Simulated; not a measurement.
## GaS (layers cut from the bulk crystal): the gap up the ladder of methods

What gap does each level of theory give for GaS (layers cut from the bulk crystal), and in what time?

Main program and level: unnamed code; density functionals, hybrids and G0W0, plane waves, PAW.

## Step 1: Starting point

The cell holds 12 atoms: 6 S and 6 Ga. Cell: a = 3.547 Å, b = 3.547 Å, c = 62.400 Å, α = 90.0°, β = 90.0°, γ = 120.0°. It derives from GaS. Regions: layer 1, 4 atoms (2 S and 2 Ga); layer 2, 4 atoms (2 S and 2 Ga); layer 3, 4 atoms (2 S and 2 Ga). Vacuum lies along c.

The structure was relaxed with PBEsol-D3(BJ). At the settings of the band run the largest force is still 0.06 eV/Å. The runs that relaxed it are not among those shown. The Coulomb interaction is cut off across the vacuum.

The logs state that the PAW files were generated under PBE.

## Step 2: PBEsol on the 6×6×1 mesh

Levels along a band path and on the mesh show where this functional puts the band edges.

This step: DFT, PBEsol, plane waves, PAW; PAW set soft_1.

The input, input.yaml:

```yaml
crystal:
  lattice:
    - [3.546682713, 0.0, 0.0]
    - [-1.7733413565, 3.0715173286, 0.0]
    - [0.0, 0.0, 62.4]
  atoms:
    - { symbol: S, position: [0.7619484633, 0.2380515367, 0.3430951414] }
    - { symbol: Ga, position: [0.0952817967, 0.9047182033, 0.3605899108] }
    - { symbol: Ga, position: [0.0952817967, 0.9047182033, 0.3993450493] }
    - { symbol: S, position: [0.42861513, 0.57138487, 0.4167688374] }
    - { symbol: S, position: [0.0952817967, 0.9047182033, 0.4632250807] }
    - { symbol: Ga, position: [0.42861513, 0.57138487, 0.4806389071] }
    - { symbol: Ga, position: [0.42861513, 0.57138487, 0.5193610929] }
    - { symbol: S, position: [0.7619484633, 0.2380515367, 0.5367749193] }
    - { symbol: S, position: [0.42861513, 0.57138487, 0.5832311626] }
    - { symbol: Ga, position: [0.7619484633, 0.2380515367, 0.6006549507] }
    - { symbol: Ga, position: [0.7619484633, 0.2380515367, 0.6394100892] }
    - { symbol: S, position: [0.0952817967, 0.9047182033, 0.6569048586] }
  periodic: [true, true, false]
kpoints:
  mp_grid: { grid: [6, 6, 1] }
  band_path:
    path:
      - [0, 0, 0]
      - [0.5, 0, 0]
      - [0.3333333333333, 0.3333333333333, 0]
      - [0, 0, 0]
    npoints: 10
hamiltonian:
  xc: pbesol
  pseudopotentials: { kind: paw, paw: { folder: soft_1 }, xc_functional: pbe }
scf:
  occupations: { method: fermi_dirac, width: 0.02 }
  n_extra_bands: 8
output:
  eigenvalues: true
  forces: true
  stress: true
  write_density: true
  write_potential: true
  elf: true
  volumetric_format: npy
```

On the command line:

```sh
> dft run input.yaml --threads 4 --pin off --max-ram 17510MiB --backend cpu --events-out ev --progress --plain --runs-dir out
```

Numbers of over 12 decimals in the logs are rounded to 6 here.

The program printed:

```text
scf.n_extra_bands = 8 over 57 filled bands (N_el = 114.0): the run solves 65 bands
Engine: dft, aarch64-unknown-linux-gnu
Pseudopotentials: kind: paw
Pseudopotential: S, paw, valence charge 6, recommended cutoff 420 eV (normal), soft_1/S.paw
Pseudopotential: Ga, paw, valence charge 13, recommended cutoff 420 eV (normal), soft_1/Ga.paw
Functional definition: PBEsol
  exchange = pbesol_x
  correlation = pbesol_c
Crystal: 12 atoms, lattice volume = 679.767 Å³
Basis set: ecut = 420 eV, 13163 PW (Γ), exchange–correlation on 48×48×864 points (8 copies of the dense FFT grid, shifted against one another)
Bands: 65, of which v1, the nominal top of the filled ones, is band 57 counted from 1 (56 counted from 0)
Symmetry: 12 space group operations
Space group: P-3m1 (ITA 164), of the structure as read, at distance tolerance 8.8e-5 Å
k-points: 7 of 36
Non-local potential: S, projectors of the file, l = 0: 2, l = 1: 2, l = 2: 1
Non-local potential: Ga, projectors of the file, l = 0: 2, l = 1: 2, l = 2: 3, l = 3: 1
PAW form: soft (Blöchl's): semilocal exchange-correlation on the pseudo side does not see the compensation charge
PAW frozen core: S, regenerated for the run's functional, and the local potential with it (the file was generated under x = pbe(κ = 0.804, μ = 0.219515), c = pbe(β = 0.066725))
PAW frozen core: Ga, regenerated for the run's functional, and the local potential with it (the file was generated under x = pbe(κ = 0.804, μ = 0.219515), c = pbe(β = 0.066725))
PAW one-centre angular grid: S, 110 points (default); XC on 64 Gauss nodes
PAW one-centre angular grid: Ga, 590 points (default); XC on 64 Gauss nodes
Initial density: superposition of atomic densities (neutral atoms: chi_scale 0, normalization atom)
Initial wavefunctions: pseudopotential atomic-orbital guess
Functional: x = pbesol(κ = 0.804, μ = 0.123457), c = pbesol(β = 0.046)
SCF iter   1: F=—  HF=-27777.508658 eV  |F-HF|=—  |Δ(HF+E_count)|=         —  Δρ=2.59e-2  dr2=4.72e0  ethr=3.10e-3  ⟨swp⟩=12.6  Hψ=2702  notcnv=0
preconditioner: auto → Resta (q_TF=auto, 2.026 Å⁻¹)  ε∞=2.3  [insulator: Δε(μ)=2.061 eV  Ē_g=13.144 eV  σ=0.020 eV  W_gap=1.00  n_scr=40 (ndim 8)  ℏωp=15.2 eV  f_vac=0.629  D(μ)=0.00/eV (n_scr^D=0)  ε∞_Penn≈2.3  vacuum switching on, ρ_ref=1.3e-2 e/Å³]
SCF iter   2: F=—  HF=-27776.423061 eV  |F-HF|=—  |Δ(HF+E_count)|=    1.09e0  Δρ=1.39e-2  dr2=9.11e-1  ethr=3.10e-3  ⟨swp⟩=4.3  Hψ=1165  notcnv=0  defer=14
SCF iter   3: F=—  HF=-27776.341213 eV  |F-HF|=—  |Δ(HF+E_count)|=   8.18e-2  Δρ=5.51e-3  dr2=1.87e-1  ethr=7.99e-4  ⟨swp⟩=4.0  Hψ=989  notcnv=0  defer=14
SCF iter   4: F=—  HF=-27776.318847 eV  |F-HF|=—  |Δ(HF+E_count)|=   2.24e-2  Δρ=1.49e-3  dr2=1.14e-2  ethr=1.64e-4  ⟨swp⟩=3.9  Hψ=1154  notcnv=0  defer=14
SCF iter   5: F=—  HF=-27776.318409 eV  |F-HF|=—  |Δ(HF+E_count)|=   4.38e-4  Δρ=3.45e-4  dr2=2.17e-3  ethr=1.00e-5  ⟨swp⟩=2.6  Hψ=1099  notcnv=0  defer=14
SCF iter   6: F=—  HF=-27776.318131 eV  |F-HF|=—  |Δ(HF+E_count)|=   2.78e-4  Δρ=1.79e-4  dr2=6.92e-4  ethr=1.90e-6  ⟨swp⟩=2.7  Hψ=979  notcnv=0  defer=14
SCF iter   7: F=—  HF=-27776.318188 eV  |F-HF|=—  |Δ(HF+E_count)|=   5.70e-5  Δρ=8.52e-5  dr2=9.83e-5  ethr=6.07e-7  ⟨swp⟩=3.3  Hψ=960  notcnv=0  defer=14
SCF iter   8: F=—  HF=-27776.318408 eV  |F-HF|=—  |Δ(HF+E_count)|=   2.20e-4  Δρ=2.77e-5  dr2=7.58e-6  ethr=8.62e-8  ⟨swp⟩=2.7  Hψ=941  notcnv=0  defer=14
SCF iter   9: F=—  HF=-27776.318414 eV  |F-HF|=—  |Δ(HF+E_count)|=   6.37e-6  Δρ=9.85e-6  dr2=2.27e-6  ethr=6.65e-9  ⟨swp⟩=2.7  Hψ=1044  notcnv=0  defer=14
SCF iter  10: F=—  HF=-27776.318414 eV  |F-HF|=—  |Δ(HF+E_count)|=   1.91e-7  Δρ=3.02e-6  dr2=1.42e-7  ethr=1.99e-9  ⟨swp⟩=2.9  Hψ=885  notcnv=0  defer=14
SCF iter  11: F=-27776.318414 eV  HF=-27776.318414 eV  |F-HF|=8.16e-9  |Δ(HF+E_count)|=   1.82e-8  Δρ=8.86e-7  dr2=5.00e-9  ethr=8.77e-11  ⟨swp⟩=26.7  Hψ=5333  notcnv=0
SCF 1 converged in 11 iterations: F = -27776.318414 eV  dr2 = 5.00e-9
[...]
NSCF: frozen V_eff on 31 k-points
SCF converged after 11 iterations
Free energy (F): -27776.318414 eV
Harris-Foulkes:  -27776.318414 eV  (|F-HF|=8.16e-9)
Internal energy: -27776.318414 eV  (E = F + TS)
E sigma→0 (E₀):  -27776.318414 eV
Fermi energy:    -4.808100 eV
--- Per-component energies (eV) ---
  E_band       = -1834.100741
  E_kinetic    = 1306.606920
  E_local      = -904575.362739  (includes V_loc(G=0)·N_el)
  E_nonlocal   = -343.557844
  E_hartree    = 452555.361117
  E_xc         = -905.578702
  E_vxc        = -832.375962  (∫ρ·V_xc dr)
  E_paw        = -15265.929538  (= ΣΔE_a)
  E_vpaw       = -2500.128991  (= ΣTr[D̂ρ^β])
  E_aug_tail   = -0.001258  (compensation charges beyond the density's cutoff)
  E_ewald      = 439446.594059
  E_core_change = 5.549571  (= ΣΔE_core)
  E_smearing   = -0.000000  (= −TS)
  E_closure    = -0.000000  (closes the sum)
  Σ components = -27776.318414   (vs F -27776.318414, Δ=0.00e0)
--- Forces (eV/Å), atoms counted from 1 ---
  atom   1  S     -0.00000000    -0.00000000    -0.06110116
  atom   2  Ga     0.00000000    -0.00000000    -0.04433283
  atom   3  Ga     0.00000000     0.00000000    -0.02944307
  atom   4  S      0.00000000     0.00000000    -0.00623008
  atom   5  S      0.00000000    -0.00000000    -0.00015321
  atom   6  Ga     0.00000000    -0.00000000     0.01286617
  atom   7  Ga     0.00000000     0.00000000    -0.01286617
  atom   8  S      0.00000000     0.00000000     0.00015321
  atom   9  S      0.00000000    -0.00000000     0.00623008
  atom  10  Ga    -0.00000000    -0.00000000     0.02944307
  atom  11  Ga     0.00000000     0.00000000     0.04433283
  atom  12  S      0.00000000     0.00000000     0.06110116
  max |Σ_I F_I| component: 1.39e-17 eV/Å
--- 2D stress c σ (N/m, compression-positive) ---
        4.100907      -0.000000       0.000000
       -0.000000       4.100907       0.000000
        0.000000       0.000000       0.000000
  P = ½ c Tr σ = 4.1009 N/m
--- Band table (eV; the first three rows and the last of 7) ---
  k-point 0: bands = [... 53 lower, -6.9234, -6.8966, -6.3011, -5.6675, -3.7142, -3.4294, -3.1822, -2.6049, ... 4 higher]
  k-point 1: bands = [... 53 lower, -7.2704, -6.5575, -6.1682, -5.7877, -2.7857, -2.7008, -2.5967, -2.0249, ... 4 higher]
  k-point 2: bands = [... 53 lower, -7.8659, -6.7519, -6.6616, -6.5955, -3.7154, -3.4715, -3.2481, -2.9367, ... 4 higher]
  k-point 6: bands = [... 53 lower, -8.1952, -7.5739, -7.5739, -7.4937, -3.2447, -3.2447, -2.9515, -2.8665, ... 4 higher]
```

The job ended after 19 s (4 threads of Arm Neoverse V2, shared host; peak memory 1.6 GiB).

Numbers from this step:

```
filled bands                    : 57
gap                             : 1.733 eV
valence top at                  : k = (0.033, 0.033, 0.000)
conduction bottom at            : M
least direct gap                : 1.953 eV
cell height                     : 62.40 Å
thickness between outer atoms   : 19.58 Å
ionisation potential (top face) : 5.660 eV
electron affinity (top face)    : 3.927 eV
```

Over mesh and path the gap is 1.733 eV, from k = (0.033, 0.033, 0.000) to k = (0.500, 0.000, 0.000). The least direct gap found is 1.953 eV, at k = Γ. On the 6×6×1 mesh alone the same run gives 1.740 eV, so that mesh misses an edge of PBEsol: 1.740 − 1.733 = +0.007 eV.

## Step 3: PBEsol+SOC on the 6×6×1 mesh

This run has two-component orbitals with spin-orbit coupling.

This step: DFT, PBEsol with spin-orbit coupling, plane waves, PAW; PAW set soft_1.

input.yaml: that of step 2 with these lines changed.

```diff
@@ -23,13 +23,16 @@
     path:
-      - [0, 0, 0]
-      - [0.5, 0, 0]
-      - [0.3333333333333, 0.3333333333333, 0]
-      - [0, 0, 0]
-    npoints: 10
+      - [0.0, 0.0, 0.0]
+      - [0.5, 0.0, 0.0]
+      - [0.3333333333, 0.3333333333, 0.0]
+      - [0.0333333333, 0.0333333333, 0.0]
+    npoints: 1
 hamiltonian:
   xc: pbesol
-  pseudopotentials: { kind: paw, paw: { folder: soft_1 }, xc_functional: pbe }
+  pseudopotentials: { kind: paw_fr, paw: { folder: soft_1 }, xc_functional: pbe }
 scf:
-  occupations: { method: fermi_dirac, width: 0.02 }
-  n_extra_bands: 8
+  occupations: { method: fixed }
+  n_extra_bands: 16
+magnetization:
+  noncollinear: true
+  spin_orbit: true
 output:
@@ -38,5 +41 @@
   stress: true
-  write_density: true
-  write_potential: true
-  elf: true
-  volumetric_format: npy
```

The program printed:

```text
[...]
non-collinear run that drives no moment, with spin-orbit: no starting moment large enough to seed its density (crystal.atoms[].spin), no starting occupations that ask for one, no magnetisation constraint and no magnetic field, so the semilocal B_xc is pinned to zero
Crystal: 12 atoms, lattice volume = 679.767 Å³
Basis set: ecut = 420 eV, 13163 PW (Γ), exchange–correlation on 48×48×864 points (8 copies of the dense FFT grid, shifted against one another)
Bands: 130, of which v1, the nominal top of the filled ones, is band 114 counted from 1 (113 counted from 0)
Symmetry: 12 space group operations + 12 with time reversal
[...]
k-points: 7 of 36
Projection manifold: j_resolved (fully-relativistic pseudo-atomic orbitals)
[...]
atom   8  S     -0.00000000     0.00000000    -0.00123315
  atom   9  S     -0.00000000    -0.00000000     0.00756260
  atom  10  Ga     0.00000000    -0.00000000     0.03013973
  atom  11  Ga     0.00000000     0.00000000     0.04366571
  atom  12  S      0.00000000     0.00000000     0.05971762
  max |Σ_I F_I| component: 3.82e-17 eV/Å
--- 2D stress c σ (N/m, compression-positive) ---
        4.073055      -0.000000       0.000000
       -0.000000       4.073055       0.000000
        0.000000       0.000000       0.000000
  P = ½ c Tr σ = 4.0731 N/m
--- Band table (eV; the first three rows and the last of 7) ---
  k-point 0: bands = [... 110 lower, -6.2978, -6.2978, -5.6655, -5.6655, -3.7135, -3.7135, -3.4289, -3.4289, ... 12 higher]
  k-point 1: bands = [... 110 lower, -6.1671, -6.1671, -5.7869, -5.7869, -2.7859, -2.7859, -2.7009, -2.7009, ... 12 higher]
  k-point 2: bands = [... 110 lower, -6.6608, -6.6608, -6.5947, -6.5947, -3.7153, -3.7153, -3.4715, -3.4715, ... 12 higher]
  k-point 6: bands = [... 110 lower, -7.5723, -7.5723, -7.4939, -7.4939, -3.2456, -3.2456, -3.2438, -3.2438, ... 12 higher]
[key lines of the parts left out:]
SCF converged after 11 iterations
Magnetization: |M| = 0.0000 μB,  M = (+0.0000, +0.0000, +0.0000) μB
Free energy (F): -27776.805541 eV
Fermi energy:    -5.665460 eV
```

The job ended after 1.8 min (4 threads; peak memory 4.8 GiB).

This step gave:

```
gap                             : 1.731 eV
valence top at                  : k = (0.033, 0.033, 0.000)
conduction bottom at            : M
least direct gap                : 1.952 eV
cell height                     : 62.40 Å
thickness between outer atoms   : 19.58 Å
ionisation potential (top face) : 5.658 eV
electron affinity (top face)    : 3.927 eV
```

Over mesh and listed points the gap is 1.731 eV, from k = (0.033, 0.033, 0.000) to k = (0.500, 0.000, 0.000). The least direct gap found is 1.952 eV, at k = Γ. On the 6×6×1 mesh alone the same run gives 1.739 eV, so that mesh misses an edge of PBEsol+SOC: 1.739 − 1.731 = +0.008 eV. PBEsol+SOC against PBEsol: 1.731 − 1.733 = −0.002 eV, with the same mesh, set of files (read in its fully relativistic form for the spin-orbit run) and cutoff, and both edges at the same k points. The spin-orbit run sees mesh and listed points alone, so its gap is an upper bound: the coupling can move an edge off these points, and the change over the zone, its sign included where it is small, is not known.

## Step 4: HSE06 on the 6×6×1 mesh

HSE06 mixes in a quarter of exact exchange at short range.

This step: DFT, HSE06, plane waves, PAW; PAW set soft_1.

input.yaml: that of step 3 with these lines changed.

```diff
@@ -29,13 +29,8 @@
 hamiltonian:
-  xc: pbesol
-  pseudopotentials: { kind: paw_fr, paw: { folder: soft_1 }, xc_functional: pbe }
+  xc: hse06
+  pseudopotentials: { kind: paw, paw: { folder: soft_1 } }
 scf:
   occupations: { method: fixed }
-  n_extra_bands: 16
-magnetization:
-  noncollinear: true
-  spin_orbit: true
+  n_extra_bands: 8
 output:
   eigenvalues: true
-  forces: true
-  stress: true
```

The program printed:

```text
[...]
davidson cushion auto → on  (no smearing: the cushion is to keep the highest requested band from converging to the state above it; pin scf.eigensolver.cushion to override)
Crystal: 12 atoms, lattice volume = 679.767 Å³
Basis set: ecut = 420 eV, 13163 PW (Γ)
Bands: 65, of which v1, the nominal top of the filled ones, is band 57 counted from 1 (56 counted from 0)
Symmetry: 12 space group operations
[...]
k-points: 7 of 36
[...]
k-point 0: bands = [... 53 lower, -7.6093, -7.4920, -6.8652, -6.2137, -3.1672, -2.9111, -2.6543, -2.0360, ... 4 higher]
  k-point 1: bands = [... 53 lower, -7.9793, -7.1658, -6.7631, -6.3658, -2.2638, -2.1760, -2.0584, -1.4813, ... 4 higher]
  k-point 2: bands = [... 53 lower, -8.6223, -7.3571, -7.2773, -7.2171, -3.3801, -3.1241, -2.8437, -2.5006, ... 4 higher]
  k-point 6: bands = [... 53 lower, -9.0297, -8.2326, -8.2326, -8.1577, -2.9432, -2.9432, -2.6372, -2.5705, ... 4 higher]
  the weakly bound empty levels are not read free of the cell's end (exact_exchange)
[key lines of the parts left out:]
Free energy (F): -28124.586247 eV
Fermi energy:    -6.213669 eV
```

The job ended after 7.6 min (4 threads; peak memory 13 GiB).

Numbers from this step:

| Quantity | Value |
| --- | --- |
| gap | 2.534 eV |
| valence top at | Γ |
| conduction bottom at | M |
| least direct gap | 3.046 eV |
| ionisation potential (top face) | 6.214 eV |
| electron affinity (top face) | 3.679 eV |
| exact-exchange fraction | 0.25 |

Over mesh and listed points the gap is 2.534 eV, from k = Γ to k = (0.500, 0.000, 0.000). The least direct gap found is 3.046 eV, at k = Γ. HSE06 against PBEsol: 2.534 − 1.733 = +0.801 eV. Mesh, set of files and cutoff are the same, but the valence top lies at another k point, so this need not be the shift of one pair of states.

[end of part 1 of 2]

[Paths, hosts, dates, memory and timing lines, banners, echoed tables and standing remarks are left out of the program output.]

[Logs are printed without paths, hosts, clocks, repeated set-up lines and the standing remarks that a program may print on its own settings, such as how far it seeks lower states.]

[Runs of the session that timed out or met a known fault of the program may be left out.]

[Cells called generated may have been cut or substituted from an entry of the Crystallography Open Database or the Materials Project.]

[Hosts, paths, dates, database ids (printed as entryN), source tags and the programs' standing remarks are cut or masked in the printed files.]
